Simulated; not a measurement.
# The vacancy V_Ce in CeO2 (Fm-3m) at charge −1, part 2 of 2

Wanted: the geometry of V_Ce at charge −1 in CeO2 (Fm-3m), and the states that it brings. We take a cell of 81 host atoms with 1 Ce taken out.

Plane-wave PAW DFT, PBEsol+U (5 eV); relaxation and single points of a defect supercell at fixed charge in a uniform background.

So far: The structure; Relaxation, PBEsol+U (5 eV).

In doubt: a part-filled 4f shell, where there is one, can sit in one of many states (steps 2, 3), so energies may not be the lowest and differences between runs may mislead; derivatives with an open 4f shell can jump between states (steps 2, 3), which bears on forces and vibrations.

### Step 2. Relaxation, PBEsol+U (5 eV) (continued)

Level of this step: plane-wave PAW DFT, PBEsol+U; relaxation of all atoms of a supercell at fixed charge in a uniform background; PAW set soft_1.

Step by step:

```
step  energy less that of the first step (eV)  largest force component (eV/Å)
   1                                   0.0000                          1.9805
   2                                  -1.1170                          1.1804
   3                                  -1.9660                          0.2002
   4                                  -1.7985                          0.6221
   5                                  -2.0073                          0.0968
   6                                  -2.0043                          0.0876
   7                                  -2.0124                          0.0566
   8                                  -2.0096                          0.1175
   9                                  -2.0143                          0.0214
  10                                  -2.0150                          0.0303
  11                                  -2.0149                          0.0842
  12                                  -2.0169                          0.0328
  13                                  -2.0183                          0.0379
  14                                  -2.0173                          0.0662
  15                                  -2.0189                          0.0335
  16                                  -2.0194                          0.0086
  17                                  -2.0194                          0.0086
```

Relaxation steps 4, 6, 8, 11, 14 were tried and not accepted.

The atoms that moved most (Å, from the sites as typed, ahead of the random displacement, the mean shift of all atoms taken out):

```
atom      dx      dy      dz  length
 O36   0.130   0.129  -0.127   0.223
 O68  -0.115  -0.114   0.113   0.198
 O44   0.086  -0.084  -0.086   0.148
 O62  -0.083   0.085  -0.083   0.145
 O60  -0.058   0.063   0.072   0.112
 O42   0.062  -0.056   0.071   0.110
 O33  -0.055  -0.057  -0.047   0.092
 O70   0.049   0.049   0.053   0.087
```

The largest force component ends at 0.0086 eV/Å, within the tolerance of 0.02 eV/Å. The energy fell by 2.02 eV, counted from the randomly displaced start.

The atoms nearest to the centre after the run:

```
atom  distance (Å)
 O70         2.431
 O33         2.437
 O42         2.448
 O60         2.459
 O44         2.489
 O62         2.495
 O68         2.540
 O36         2.569
```

### Step 3. Single point on the relaxed structure

The energy is taken again at one point at (¼, ¼, ¼), on the same structure. This run also reports how far each state near the gap is spread, and the spin density at the nuclei.

The sampling is now one point at (¼, ¼, ¼).

qm1_M1.semi/input.yaml

```yaml
crystal:
  checkpoint: "../qm1_M1.relax.run"
  host: checkpoint
total_charge: -1
basis:
  ecutwfc: 420
  xc_grid: 2
hamiltonian:
  xc: pbesol
  hubbard:
    sites: [{ species: Ce, l: f, u_eff: 5.0 }]
    projectors: ortho-atomic
  pseudopotentials: { kind: paw, paw: { folder: soft_1 }, xc_functional: pbe }
kpoints:
  mp_grid: { grid: [1, 1, 1], shift: [0.25, 0.25, 0.25] }
magnetization:
  spin_polarized: true
  initial_magnetization: 1
  spin_locking: { lock_magnetization: hard }
scf:
  occupations: { method: fermi_dirac, width: 0.01 }
  max_iter: 80
output:
  forces: true
  charged_corrections:
    epsilon: 6.59
    static_epsilon: 24.95
    defect_position: [0.666667, 0.333333, 0.666667]
  eigenvalues: true
  eigenstates: { localisation: true }
  populations: true
  efg: {}
  write_density: true
  write_potential: true
  volumetric_format: npy
checkpoint:
  read: "../qm1_M1.relax.run"
  write: "../qm1_M1.semi.run"
  compress: false
  write_wavefunctions: false
  write_every: 100000
```

Command:

```console
> dft run input.yaml --threads 4 --pin off --max-ram 17899MiB --backend cpu --events-out ev --progress --plain --runs-dir out
```

Numbers of over 12 decimals in the logs are rounded to 6 here.

What it wrote:

```text
[...]
crystal.checkpoint: the structure is that of <dir>, a `relax` run, at its step 17: its result, under pbesol at a charge of -1 e; 80 atoms read, 0 with a starting moment; crystal.structure_sha256 for this input is
band count auto-derived: 542, from the close of a first SCF at 399 (N_el = 637.0; filled up to band 319; 399 by the electrons, moments and atoms)
Ce: output.efg is read without spin–orbit coupling, which moves field gradients at and beside such atoms by some per cent and up to a factor of two; PAW files take it under magnetization.noncollinear and magnetization.spin_orbit
[...]
Crystal: 80 atoms, lattice volume = 1071.335 Å³
Basis set: ecut = 420 eV, 20875 PW (Γ), exchange–correlation on 160×160×160 points (8 copies of the dense FFT grid, shifted against one another)
Bands: 399, of which v1, the nominal top of the filled ones, is band 319 counted from 1 (318 counted from 0)
Symmetry: 1 space group operations
[...]
k-points: 1
[...]
Starting moments: Σ|m| = 1 μB on 80 of 80 sites; this step starts from the density that it was given
[...]
SCF iter  13: F=-198961.008993 eV  HF=-198961.008993 eV  |F-HF|=1.07e-8  |Δ(HF+E_count)|=  4.07e-10  Δρ=1.25e-6 (↑1.25e-6 ↓1.11e-6)  dr2=1.92e-8  dr2_m=9.74e-9  M=1.000 μB ∫|m|=2.779 μB  ethr=1.57e-11  ⟨swp⟩=13.5  Hψ=3619  notcnv=0
SCF 1, on 399 bands, converged in 13 iterations: F = -198961.008993 eV; the run's SCF on all bands comes behind
[...]
The result of the SCF on 399 bands, without a stress, told ahead of the SCF on all bands, whose result is the run's:
SCF converged after 13 iterations
Stability checked in part: among states of this total moment the steps that led to this state did not find it unstable. No probe was made; neither looks for a lower state of another moment (fixed_total_moment; see scf.lower_state_search)
Magnetization: 1.0000 μB (319.0000 up, 318.0000 down)
Absolute magnetization: 2.8188 μB (∫|ρ↑−ρ↓|, with the PAW one-centre terms)
[...]
Per-site moments (μB) at R_I (Å): [(0.00136355, 0.950156), (0.00423905, 0.959954), (0.000946023, 0.964946), [... 77 left out ...]
Free energy (F): -198961.008993 eV
[...]
Internal energy: -198961.007588 eV  (E = F + TS)
E sigma→0 (E₀):  -198961.008291 eV
Entropy (-TS):   -0.001405 eV (-0.018 meV/atom)
Fermi energy:    10.505077 (↑ 10.502590, ↓ 10.505098) eV
[...]
--- Forces (eV/Å), atoms counted from 1 ---
  atom   1  Ce     0.00179488     0.01320346    -0.01263529
  atom   2  O     -0.00437488    -0.00792195     0.00163080
  [... 30 atoms left out ...]
  atom  33  O     -0.01010831    -0.00551570    -0.01653182
  [... 2 atoms left out ...]
  atom  36  O     -0.00645900    -0.00282578     0.01926935
  atom  37  Ce    -0.00602836    -0.04138704     0.01128531
  [... 4 atoms left out ...]
  atom  42  O      0.00943345    -0.00305133     0.00807192
  [... 1 atom left out ...]
  atom  44  O     -0.00002766    -0.00988933    -0.00211587
  [... 7 atoms left out ...]
  atom  52  Ce    -0.01986822     0.03108113    -0.01004164
  [... 7 atoms left out ...]
  atom  60  O     -0.00132645     0.00980932     0.00522005
  [... 1 atom left out ...]
  atom  62  O     -0.00816846     0.00324435    -0.00745588
  [... 5 atoms left out ...]
  atom  68  O     -0.00186095    -0.00739378    -0.01747544
  [... 1 atom left out ...]
  atom  70  O      0.00474893     0.00526479     0.01148366
  [... 10 atoms left out ...]
  max |Σ_I F_I| component: 4.44e-5 eV/Å
--- PAW observables at the nuclei: V_zz in 10²¹ V/m², potentials from the cell's mean, atoms counted from 1 ---
  [... 64 lines on atoms farther from the defect left out ...]
  atom  33  O  V_zz =   +10.271341   η = 0.0502   by run symmetry: allowed
            electrostatic potential = -628.419780 V   contact ρ = 2150.498288 e/Å³   contact ρ_s (e/Å³): all electrons -0.204998, valence -0.824274
  [... 4 lines on atoms farther from the defect left out ...]
  atom  36  O  V_zz =    -0.593194   η = 0.7775   by run symmetry: allowed
[...]
atom  37  Ce V_zz =    -3.669835   η = 0.9517   by run symmetry: allowed
[...]
atom  42  O  V_zz =    +7.862704   η = 0.1149   by run symmetry: allowed
[...]
atom  44  O  V_zz =    +2.671514   η = 0.6651   by run symmetry: allowed
[...]
atom  52  Ce V_zz =    -2.170996   η = 0.6222   by run symmetry: allowed
[...]
atom  60  O  V_zz =    +7.847382   η = 0.1166   by run symmetry: allowed
[...]
atom  62  O  V_zz =    +2.720059   η = 0.6613   by run symmetry: allowed
[...]
atom  68  O  V_zz =    +0.786440   η = 0.5876   by run symmetry: allowed
[...]
atom  70  O  V_zz =    +7.052421   η = 0.3236   by run symmetry: allowed
[...]
--- Charged-cell corrections in eV (Makov–Payne, q = -1.000 e, ε = 6.590 of the electrons, 24.950 with the ions) ---
[...]
E_corr1          = +0.308390  (monopole, q²α_M/2εL)
  F Makov-Payne    = n/a  (the rows are of the electrons' constant alone; dft place-levels tells what screens the charge)
[...]
--- Band table (eV) ---
[...]
Bands: 542, of which v1, the nominal top of the filled ones, is band 319 counted from 1 (318 counted from 0)
[...]
SCF iter   5: F=-198961.008993 eV  HF=-198961.008993 eV  |F-HF|=1.80e-8  |Δ(HF+E_count)|=   1.75e-9  Δρ=7.83e-7 (↑7.83e-7 ↓5.45e-7)  dr2=2.01e-8  dr2_m=8.75e-10  M=1.000 μB ∫|m|=2.779 μB  ethr=1.00e-12  ⟨swp⟩=6.0  Hψ=5121  notcnv=0
SCF 2 converged in 5 iterations: F = -198961.008993 eV  dr2 = 2.01e-8
SCF converged after 18 iterations (13 of them on 399 bands)
[...]
Magnetization: 1.0000 μB (319.0000 up, 318.0000 down)
Absolute magnetization: 2.8188 μB (∫|ρ↑−ρ↓|, with the PAW one-centre terms)
[...]
Per-site moments (μB) at R_I (Å): [(0.00136437, 0.950156), (0.00423836, 0.959954), (0.000941311, 0.964946), [... 77 left out ...]
Free energy (F): -198961.008993 eV
[...]
Internal energy: -198961.007589 eV  (E = F + TS)
E sigma→0 (E₀):  -198961.008291 eV
Entropy (-TS):   -0.001404 eV (-0.018 meV/atom)
Fermi energy:    10.505088 (↑ 10.502571, ↓ 10.505110) eV
[...]
--- Forces (eV/Å), atoms counted from 1 ---
  atom   1  Ce     0.00179912     0.01319906    -0.01263251
  atom   2  O     -0.00437799    -0.00791175     0.00164019
  [... 30 atoms left out ...]
  atom  33  O     -0.01009459    -0.00556555    -0.01652911
  [... 2 atoms left out ...]
  atom  36  O     -0.00646032    -0.00284159     0.01927120
  atom  37  Ce    -0.00595824    -0.04131321     0.01120390
  [... 4 atoms left out ...]
  atom  42  O      0.00944155    -0.00306706     0.00804400
  [... 1 atom left out ...]
  atom  44  O     -0.00003282    -0.00986257    -0.00209160
  [... 7 atoms left out ...]
  atom  52  Ce    -0.01980439     0.03100134    -0.00996701
  [... 7 atoms left out ...]
  atom  60  O     -0.00133972     0.00981831     0.00520106
  [... 1 atom left out ...]
  atom  62  O     -0.00816464     0.00329483    -0.00744485
  [... 5 atoms left out ...]
  atom  68  O     -0.00185698    -0.00739138    -0.01746622
  [... 1 atom left out ...]
  atom  70  O      0.00475973     0.00527264     0.01148523
  [... 10 atoms left out ...]
  max |Σ_I F_I| component: 1.00e-4 eV/Å
[...]
atom  33  O  V_zz =   +10.270687   η = 0.0502   by run symmetry: allowed
[...]
atom  36  O  V_zz =    -0.593271   η = 0.7776   by run symmetry: allowed
[...]
atom  37  Ce V_zz =    -3.669824   η = 0.9517   by run symmetry: allowed
[...]
atom  42  O  V_zz =    +7.862825   η = 0.1149   by run symmetry: allowed
[...]
atom  44  O  V_zz =    +2.672139   η = 0.6650   by run symmetry: allowed
[...]
atom  52  Ce V_zz =    -2.170887   η = 0.6223   by run symmetry: allowed
[...]
atom  60  O  V_zz =    +7.847522   η = 0.1166   by run symmetry: allowed
[...]
atom  62  O  V_zz =    +2.719831   η = 0.6614   by run symmetry: allowed
[...]
atom  68  O  V_zz =    +0.786981   η = 0.5873   by run symmetry: allowed
[...]
atom  70  O  V_zz =    +7.052233   η = 0.3236   by run symmetry: allowed
[...]
E_corr1          = +0.308390  (monopole, q²α_M/2εL)
[...]
--- Band table (eV) ---
  [... further k-points left out ...]
Occupation matrices written to <dir>
--- Löwdin populations: 80 sites ---
  site symbol       q [e]    m [muB]
     0     Ce     11.0486     0.0009
     1      O      6.4638     0.0044
  [... 30 atoms left out ...]
    32      O      6.3498    -0.4434
  [... 2 atoms left out ...]
    35      O      6.4036     0.0606
    36     Ce     11.0254    -0.0007
  [... 4 atoms left out ...]
    41      O      6.3673     0.3788
  [... 1 atom left out ...]
    43      O      6.4003    -0.0011
  [... 7 atoms left out ...]
    51     Ce     11.0284    -0.0243
  [... 7 atoms left out ...]
    59      O      6.3672     0.3790
  [... 1 atom left out ...]
    61      O      6.4002     0.0099
  [... 5 atoms left out ...]
    67      O      6.4036     0.0017
  [... 1 atom left out ...]
    69      O      6.3683     0.4027
  [... 10 atoms left out ...]
  spilling = 0.002398 (of n_electrons = 637.000000)
```

The job ended after 5.3 min (4 threads of Arm Neoverse V2, shared host; peak memory 5.5 GiB; 21 min of CPU time).

The column dr2 measures how far the density is from self-consistency, as an energy; F and HF (Harris–Foulkes) agree once it is small.

Under PBEsol+U (5 eV) at one point at (¼, ¼, ¼) the largest force component on this structure is 0.04 eV/Å.

From eigenstates.tsv, first k-point; energies on the run's zero. The participation number counts the atoms that a state is spread over, of 80; bands count from 0.

```
spin  band  energy (eV)  occupation  participation  largest share on  share
down   312       10.245        1.00           49.3               O62   0.05
down   313       10.261        1.00           48.7               O70   0.06
down   314       10.355        1.00           43.7               O36   0.08
down   315       10.367        1.00           55.8               O44   0.03
down   316       10.388        1.00           28.2               O62   0.10
down   317       10.462        0.99           21.7               O36   0.15
down   318       10.549        0.01           14.6               O60   0.16
down   319       10.666        0.00            7.6               O70   0.28
down   320       12.812        0.00           24.5              Ce34   0.07
down   321       12.828        0.00           23.2              Ce31   0.08
down   322       12.844        0.00           20.0              Ce22   0.07
  up   313       10.240        1.00           43.7               O36   0.06
  up   314       10.286        1.00           53.0               O68   0.05
  up   315       10.303        1.00           37.9               O44   0.07
  up   316       10.336        1.00           42.2               O36   0.07
  up   317       10.373        1.00           39.1               O44   0.08
  up   318       10.411        1.00           26.6               O36   0.12
  up   319       10.594        0.00            6.4               O33   0.36
  up   320       12.816        0.00           25.3              Ce25   0.06
  up   321       12.835        0.00           23.2              Ce31   0.09
  up   322       12.845        0.00           20.7              Ce72   0.07
  up   323       12.852        0.00           20.0              Ce34   0.08
```

Under PBEsol+U (5 eV) at one point at (¼, ¼, ¼), the highest filled state is spin down, spread over 22 of 80 atoms, and the lowest empty one, 0.09 eV above it, is spin down, spread over 15 of 80 atoms.

Valence electrons by atom (Löwdin), nearest atoms first, with the excess over far atoms of the same element, which can also hold differences between inequivalent host sites (the log counts sites from 0):

```
atom  distance from the centre (Å)  electrons  excess
 O70                          2.43      6.368  -0.099
 O33                          2.44      6.350  -0.118
 O42                          2.45      6.367  -0.100
 O60                          2.46      6.367  -0.100
 O44                          2.49      6.400  -0.067
 O62                          2.50      6.400  -0.067
 O68                          2.54      6.404  -0.064
 O36                          2.57      6.404  -0.064
```

The largest moments in the atoms' spheres: O33 -0.40, O70 0.37, O60 0.34, O42 0.34, O36 0.06, O14 0.04 μB.

Spin density in the ac plane at fractional y = 0.333, through the centre, with atoms of Ce within 0.45 Å of it.

Ten even steps from '0' (-2.66 × 1e-2 e/Å³) to '9' (2.75 × 1e-2 e/Å³), each cell a mean:
```
44444444454444455444333444444444
44444555544454445554444444555544
44444455544444445565444444455554
44444455544554444555444445545554
44444444544554344444445666554444
44444444555554234444445799654444
44444444455554444444445567644433
13444444557765555544444445444431
12444444456665554334444445554442
44444455445555554102444455797544
44444455444445555300344445689644
44554444444444554543445444455545
44565544444443345455555444444444
44566544444444334555555444554444
44455544444544444455555545554444
33444444444444444445676555554443
34444444444444444445566554444444
45544444444444444444445455445544
44444444444444444555444444445554
44444444444444444455444444444444
44555444444444444444444444444444
44455444444445554444444444444444
44444444454444454444444444444444
44444444444444444444323444444444
```
Columns run along a (11.5 Å), rows up along c (11.5 Å). Atoms in or near the plane, at fractional coordinates: Ce at (0.00, 0.00), Ce at (0.00, 0.33), Ce at (0.00, 0.67), Ce at (0.34, 0.00), Ce at (0.33, 0.33), Ce at (0.33, 0.67), Ce at (0.66, 0.00), Ce at (0.67, 0.33).

Valence density in the ac plane at fractional y = 0.333, through the centre, with atoms of Ce within 0.45 Å of it. It is the smooth field of the valence electrons, not physical close to the nuclei.

Ten even steps from '0' (0.0 e/Å³) to '9' (2.2 e/Å³), each cell a mean:
```
99831111269996211114899841011259
67631122125775211211367631122124
12211123211222101111012211123211
01110011110111100000000111011210
01222101111112210000000122100111
21133111343212210000000012211244
84211112699741110000000001112589
89510001598984100000000000001499
99731111269996200000000000000259
67631122124775211110000000011124
12211123211122111221000000012211
01110012210011101121000000001211
01222101110012210011100111000111
21133111343112321123421122111243
84211112699731111137986312112589
89510002698983100127989731111499
99731011379996211113899951001269
67631122124775211211257741111114
12210123211122111331112221112211
01110012210011100121100111011210
01222101110012210011101122100111
21233111343112221123421123211243
84211112699731111148985211112589
89510001598984100138989620001499
```
Columns run along a (11.5 Å), rows up along c (11.5 Å). Atoms in or near the plane, at fractional coordinates: Ce at (0.00, 0.00), Ce at (0.00, 0.33), Ce at (0.00, 0.67), Ce at (0.34, 0.00), Ce at (0.33, 0.33), Ce at (0.33, 0.67), Ce at (0.66, 0.00), Ce at (0.67, 0.33).

Electrostatic potential energy in the ac plane at fractional y = 0.333, through the centre, with atoms of Ce within 0.45 Å of it. With pseudopotentials it is smooth inside the atoms' cores, unlike the true potential.

Ten even steps from '0' (-32 eV) to '9' (19 eV), each cell a mean:
```
00158998520002689874100147898630
21257888863213588887521247888874
76678888888666789999876668888888
98888998899888899999999888998899
89888988888888999999999988988888
67888886434688899999999998887544
14789885200247899999999999986310
00378986300014799999999999997410
00158998520002689999999999998630
21257888864223689999999999999874
76678888888766788889999999998888
98888998899888899989999999999899
89888988888898899888889999998888
68888886445688888864457888987544
14788885200247898741012588886310
00378986200014799852000258987300
00158998520002689874100037898630
21257888863223688888531246898874
76678888887666788888876667888888
98888998899888899988998888999899
89888988888898899888889888988888
67888887545688888754457888887544
13688985210247898741013688986310
00378986300014789841000268987410
```
Columns run along a (11.5 Å; values clipped at the 3rd and 97th percentile), rows up along c (11.5 Å). Atoms in or near the plane, at fractional coordinates: Ce at (0.00, 0.00), Ce at (0.00, 0.33), Ce at (0.00, 0.67), Ce at (0.34, 0.00), Ce at (0.33, 0.33), Ce at (0.33, 0.67), Ce at (0.66, 0.00), Ce at (0.67, 0.33).

From the caveats of place-levels on the PBEsol+U (5 eV) run of this state at one point at (¼, ¼, ¼), each cut to its opening words:

- charge −1 (1 μB): how wide its charge is, is not read beside other atoms or cores, and a band state would take no correction
- charge −1 (1 μB): its displacements don't fall off away from the defect: farther atoms stand 0.014 Å off the host's places

### Step 4. Outcome

```yaml
charge: −1
total_moment: 1.00 μB, locked in the input
energy_gained_in_the_first_finished_relaxation_of_this_state_as_set_up: 2.02 eV, from the randomly displaced start
largest_displacement_from_the_ideal_sites: 0.22 Å
atoms_nearest_to_the_centre: O 2.43, O 2.44, O 2.45, O 2.46, O 2.49, O 2.50, O 2.54 Å
highest_filled_state_at_the_first_k_point: spin down, spread over 22 of 80 atoms
lowest_empty_state_at_the_first_k_point: 0.09 eV above it, spin down, spread over 15 of 80 atoms
largest_moment_in_an_atom_s_sphere: -0.40 μB on O33, 2.4 Å from the centre; 1 other comes within a tenth of that
```

**Reading.** At charge −1 the cell relaxes by 2.02 eV from its start (a figure that depends in part on that start) in its first finished relaxation; after the last one (PBEsol+U (5 eV)) atoms stand up to 0.22 Å from the ideal sites; at the first k-point the highest filled state is spread over 22 of 80 atoms and the lowest empty one lies 0.09 eV above it. place-levels (PBEsol+U (5 eV)) holds charge −1 at 1 μB, and puts (0/−1) at 0.29 eV (no change of the lowest state) and (−1/−2) at 0.18 eV (no change of the lowest state) above the valence top, with a gap of 2.29 eV. The energy fell by 2.019 eV from the randomly displaced start; against the sites as typed, O36 ends farthest off, by 0.22 Å, once the mean shift is taken out. Keep in mind: one k-point off the zone centre stands for the whole zone; gap and trapping depend on the U chosen (Ce f 5.0 eV); spin–orbit coupling, which can matter with heavy atoms, is left out.

[Logs are printed without paths, hosts, clocks, repeated set-up lines and the standing remarks that a program may print on its own settings, such as how far it seeks lower states.]

[Hosts, paths, dates, database ids (printed as entryN), source tags and the programs' standing remarks are cut or masked in the printed files.]

[A defect's name tells the site on which it was built; relaxed atoms can leave that site.]

[For some hosts the program warned that the k-mesh of the response run may be too coarse for force constants and the static dielectric constant; such warnings are not shown here.]
